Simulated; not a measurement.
# Mg_i (4-fold void) (+2) in a 72-atom cell of MgH2 (P4_2/mnm), part 2 of 2

Aim: the structure, spin and electronic states of Mg_i (4-fold void) in MgH2 (P4_2/mnm) with charge +2. The model is a cell of 72 host atoms with 1 Mg put in.

Plane-wave PAW DFT, PBEsol and r2SCAN; relaxation and single points of a defect supercell at fixed charge in a uniform background.

So far: The starting structure; Geometry, PBEsol.

### Step 3. Single point

Level of this step: plane-wave PAW DFT, PBEsol; single point of a charged defect supercell on the structure relaxed with PBEsol.

Defect states can disperse in a cell of this size, so the energy is taken again at a 2×2×2 shifted mesh, on the relaxed structure. This run also reports how far each state near the gap is spread.

The sampling is now a 2×2×2 shifted mesh.

Input file qp2.point/input.yaml:

```yaml
crystal:
  checkpoint: "../qp2.relax.run"
  host: checkpoint
total_charge: 2
basis:
  ecutwfc: 420
  xc_grid: 2
hamiltonian:
  xc: pbesol
kpoints:
  mp_grid: { grid: [2, 2, 2], shift: [0.5, 0.5, 0.5] }
scf:
  occupations: { method: fermi_dirac, width: 0.01 }
  max_iter: 60
output:
  forces: true
  eigenvalues: true
  charged_corrections:
    epsilon: [4.16, 4.16, 4.21]
    static_epsilon: [11.89, 11.89, 8.5]
    defect_position: [0.25, 0.0, 0.75]
  eigenstates: { localisation: true }
  populations: true
checkpoint:
  read: "../qp2.relax.run"
  write: "../qp2.point.run"
  compress: false
  write_wavefunctions: false
  write_every: 100000
```

Launch:

```bash
$ dft run input.yaml --threads 4 --pin off --max-ram 7536MiB --backend cpu --events-out ev --progress --plain --runs-dir out
```

Numbers of over 12 decimals in the logs are rounded to 6 here.

Log:

```text
[...]
crystal.checkpoint: the structure is that of <dir>, a `relax` run, at its step 9: its result, under pbesol at a charge of 2 e; 73 atoms read, 0 with a starting moment; crystal.structure_sha256 for this input is
[...]
Crystal: 73 atoms, lattice volume = 723.489 Å³
Basis set: ecut = 420 eV, 14111 PW (Γ), exchange–correlation on 120×120×128 points (8 copies of the dense FFT grid, shifted against one another)
Bands: 221, of which v1, the nominal top of the filled ones, is band 148 counted from 1 (147 counted from 0)
Symmetry: 1 space group operations
[...]
k-points: 4 of 8 (time reversal used)
[...]
iter 1 solved again at ethr=3.63e-8 eV; its pass at ethr=3.10e-3 eV (dr2=1.08e-4 eV) is discarded
[...]
SCF iter   4: F=-48573.959711 eV  HF=-48573.959711 eV  |F-HF|=1.26e-9  |Δ(HF+E_count)|=   1.19e-7  Δρ=1.41e-6  dr2=9.95e-9  ethr=3.38e-11  ⟨swp⟩=10.8  Hψ=4684  notcnv=0
SCF 1 converged in 4 iterations: F = -48573.959711 eV  dr2 = 9.95e-9
[...]
SCF converged after 4 iterations
Free energy (F): -48573.959711 eV
[...]
Internal energy: -48573.959711 eV  (E = F + TS)
E sigma→0 (E₀):  -48573.959711 eV
Fermi energy:    4.055261 eV
[...]
--- Forces (eV/Å), atoms counted from 1 ---
  atom   1  Mg    -0.00180110    -0.00183081    -0.00087888
  atom   2  Mg     0.00175941    -0.00124978    -0.00192141
  [... 2 atoms left out ...]
  atom   5  H     -0.00078058     0.00003064     0.00351366
  [... 4 atoms left out ...]
  atom  10  H      0.00540488     0.00715431     0.00606776
  [... 2 atoms left out ...]
  atom  13  Mg    -0.00142905    -0.00412222     0.00630542
  [... 2 atoms left out ...]
  atom  16  H     -0.00230576     0.00371369    -0.00505165
  atom  17  H      0.00408359     0.00456624     0.00731394
  [... 12 atoms left out ...]
  atom  30  H     -0.00064198    -0.01210729     0.00507279
  atom  31  Mg    -0.00116790     0.00257365     0.00452815
  [... 1 atom left out ...]
  atom  33  H     -0.00312842    -0.00223944    -0.00329924
  [... 2 atoms left out ...]
  atom  36  H     -0.00142559     0.00331237    -0.00190658
  [... 36 atoms left out ...]
  atom  73  Mg    -0.00090479    -0.00021949    -0.00001936
  max |Σ_I F_I| component: 5.03e-7 eV/Å
[...]
F Makov-Payne    = n/a  (the rows are of the electrons' constant alone; dft place-levels tells what screens the charge)
[...]
--- Band table (eV) ---
[...]
[... further k-points left out ...]
--- Löwdin populations: 73 sites ---
  site symbol       q [e]
     0     Mg      8.5512
     1     Mg      8.5538
  [... 2 atoms left out ...]
     4      H      1.6647
  [... 4 atoms left out ...]
     9      H      1.6545
  [... 2 atoms left out ...]
    12     Mg      8.5728
  [... 2 atoms left out ...]
    15      H      1.6541
    16      H      1.6397
  [... 12 atoms left out ...]
    29      H      1.6546
    30     Mg      8.5727
  [... 1 atom left out ...]
    32      H      1.6397
  [... 2 atoms left out ...]
    35      H      1.6541
  [... 36 atoms left out ...]
    72     Mg      8.6521
  spilling = 0.007113 (of n_electrons = 296.000000)
```

Wall time 15 s (4 threads of Intel Xeon 6975P-C (Granite Rapids), shared host); peak memory 2.9 GiB.

In the SCF lines HF is the Harris–Foulkes energy and dr2 the Hartree energy of the density residual, in eV; the loop may stop once dr2 is under the threshold and the program's other checks hold. Hψ counts applications of the Hamiltonian.

Under PBEsol at a 2×2×2 shifted mesh the largest force component on this structure is 0.01 eV/Å.

States next to the filling edge at the first k-point, on the run's own zero (eigenstates.tsv). The participation number counts the atoms that a state is spread over, of 73; bands count from 0.

```csv
spin,band,energy (eV),occupation,participation,largest share on,share
both,142,1.820,2.00,39.7,H12,0.06
both,143,1.839,2.00,32.1,H18,0.06
both,144,1.949,2.00,39.6,H65,0.05
both,145,1.975,2.00,30.0,H40,0.07
both,146,2.041,2.00,26.7,H4,0.08
both,147,2.235,2.00,42.8,H58,0.04
both,148,5.871,0.00,67.8,Mg13,0.02
both,149,6.455,0.00,41.1,H10,0.05
both,150,6.534,0.00,51.3,H10,0.03
both,151,6.584,0.00,63.3,H17,0.03
both,152,6.734,0.00,58.5,H53,0.03
```

Under PBEsol at the first k-point of a 2×2×2 shifted mesh, the highest filled state is spread over 43 of 73 atoms, and the lowest empty one, 3.64 eV above it, is spread over 68 of 73 atoms.

Löwdin populations of the atoms near the centre, and their excess over far atoms of the same element, which can also hold differences between inequivalent host sites (the log counts sites from 0):

```csv
atom,distance from the centre (Å),electrons,excess
Mg73,0.74,8.652,0.100
H36,1.59,1.654,-0.012
H16,1.60,1.654,-0.012
H17,1.99,1.640,-0.027
H33,1.99,1.640,-0.027
H30,2.51,1.655,-0.012
H10,2.52,1.655,-0.012
Mg31,2.61,8.573,0.021
```

### Step 4. Single point, r2SCAN

r2SCAN on the same structure is run to see how far the result rests on the functional, though not on the errors that semilocal functionals share; the sampling changes too, to one point at (¼, ¼, ¼), so differences hold both changes.

The sampling is now one point at (¼, ¼, ¼).

Input file qp2.r2scan/input.yaml:

```yaml
crystal:
  checkpoint: "../qp2.relax.run"
  host: checkpoint
total_charge: 2
basis:
  ecutwfc: 500
  xc_grid: 2
hamiltonian:
  xc: r2scan
kpoints:
  mp_grid: { grid: [1, 1, 1], shift: [0.25, 0.25, 0.25] }
scf:
  occupations: { method: fermi_dirac, width: 0.01 }
  max_iter: 60
output:
  forces: true
  eigenvalues: true
  charged_corrections:
    epsilon: [4.16, 4.16, 4.21]
    static_epsilon: [11.89, 11.89, 8.5]
    defect_position: [0.25, 0.0, 0.75]
checkpoint:
  write: "../qp2.r2scan.run"
  compress: false
  write_wavefunctions: false
  write_every: 100000
```

Log:

```text
[...]
Crystal: 73 atoms, lattice volume = 723.489 Å³
Basis set: ecut = 500 eV, 18381 PW (Γ), exchange–correlation on 144×144×144 points (8 copies of the dense FFT grid, shifted against one another)
Bands: 221, of which v1, the nominal top of the filled ones, is band 148 counted from 1 (147 counted from 0)
Symmetry: 1 space group operations
[...]
k-points: 1
[...]
SCF iter   1: F=—  HF=-48953.201672 eV  |F-HF|=—  |Δ(HF+E_count)|=         —  Δρ=2.13e-2  dr2=1.68e0  dr2_τ=9.49e-2  ethr=1.77e-3  ⟨swp⟩=6.0  Hψ=909  notcnv=0  defer=37
[...]
SCF iter   3: F=—  HF=-48953.010116 eV  |F-HF|=—  |Δ(HF+E_count)|=   2.71e-2  Δρ=1.60e-3  dr2=1.85e-2  dr2_τ=4.70e-4  ethr=1.28e-4  ⟨swp⟩=3.0  Hψ=288  notcnv=0  defer=17
[...]
E sigma→0 (E₀):  -48953.018231 eV
Fermi energy:    4.135803 eV
[...]
--- Forces (eV/Å), atoms counted from 1 ---
  atom   1  Mg     0.02270135     0.00921831    -0.00043601
  atom   2  Mg    -0.03341508     0.02092766     0.02827044
  [... 2 atoms left out ...]
  atom   5  H      0.00182123     0.02186665     0.01475199
  [... 4 atoms left out ...]
  atom  10  H     -0.02958431    -0.02787959     0.02211296
  [... 2 atoms left out ...]
  atom  13  Mg    -0.02705430     0.01101978     0.02757871
  [... 2 atoms left out ...]
  atom  16  H     -0.03763317    -0.03521744    -0.02080114
  atom  17  H      0.10470206    -0.09353252     0.00424140
  [... 12 atoms left out ...]
  atom  30  H      0.03335627     0.02482951     0.02119011
  atom  31  Mg     0.02501312    -0.01177856     0.02645644
  [... 1 atom left out ...]
  atom  33  H     -0.10354925     0.09602077     0.00047807
  [... 2 atoms left out ...]
  atom  36  H      0.03538323     0.04069028    -0.01698313
  [... 36 atoms left out ...]
  atom  73  Mg    -0.00129325    -0.00034782    -0.00182372
  max |Σ_I F_I| component: 2.04e-3 eV/Å
[...]
--- Band table (eV) ---
[...]
[key lines of the parts left out:]
SCF converged after 7 iterations
Free energy (F): -48953.018231 eV
```

It took 6.2 s on 4 threads; peak memory 1.5 GiB; 22 s of CPU time.

Under r2SCAN at one point at (¼, ¼, ¼) the largest force component on this structure is 0.10 eV/Å, so it isn't at rest in these settings. Filled and empty levels lie 4.47 eV apart, against 3.64 eV under PBEsol at the same k-points.

From the caveats of place-levels on the PBEsol run of this state at a 2×2×2 shifted mesh, each cut to its opening words:

- charge +2: how wide its charge is, is not read beside other atoms or cores, and a band state would take no correction
- charge +2: its displacements don't fall off away from the defect: farther atoms stand 0.075 Å off the host's places

### Step 5. Outcome

```yaml
charge: +2
total_moment: none, the run has no spin polarisation
energy_gained_in_the_first_finished_relaxation_of_this_state_as_set_up: 4.23 eV, from the start as set up
largest_displacement_from_the_places_given_at_the_start_pbesol: 0.74 Å
neighbours_of_mg73_pbesol: H 1.85, H 1.85, H 1.97, H 1.97, H 1.97, H 1.97 Å
highest_filled_state_at_the_first_k_point: spread over 43 of 73 atoms
lowest_empty_state_at_the_first_k_point: 3.64 eV above it, spread over 68 of 73 atoms
```

What this shows: At charge +2 the cell relaxes by 4.23 eV from its start (a figure that depends in part on that start) in its first finished relaxation; after the last one (PBEsol) atoms stand up to 0.74 Å from the places given at the start; at the first k-point the highest filled state is spread over 43 of 73 atoms and the lowest empty one lies 3.64 eV above it. place-levels (PBEsol) holds charge +2 at 0 μB, and puts (+2/+1) at 3.04 eV above the valence top, with a gap of 3.47 eV. The energy fell by 4.234 eV from the randomly displaced start; against the sites as typed, Mg73 ends farthest off, by 0.74 Å, once the mean shift is taken out. Mg73 ends 0.74 Å from where it was put, so the defect's name tells the start alone. Against a neutral run at the same places, place-levels reads the difference in charge as wide (3.42 Å where it is widest against the cell, wide from 1.56 Å); the carrier so read can be that of either run. Keep in mind: the images are only 9.0 Å apart; PBEsol makes the gap too small and tends to spread out bound carriers.

[Logs are printed without paths, hosts, clocks, repeated set-up lines and the standing remarks that a program may print on its own settings, such as how far it seeks lower states.]

[Hosts, paths, dates, database ids (printed as entryN), source tags and the programs' standing remarks are cut or masked in the printed files.]

[A defect's name tells the site on which it was built; relaxed atoms can leave that site.]

[For some hosts the program warned that the k-mesh of the response run may be too coarse for force constants and the static dielectric constant; such warnings are not shown here.]
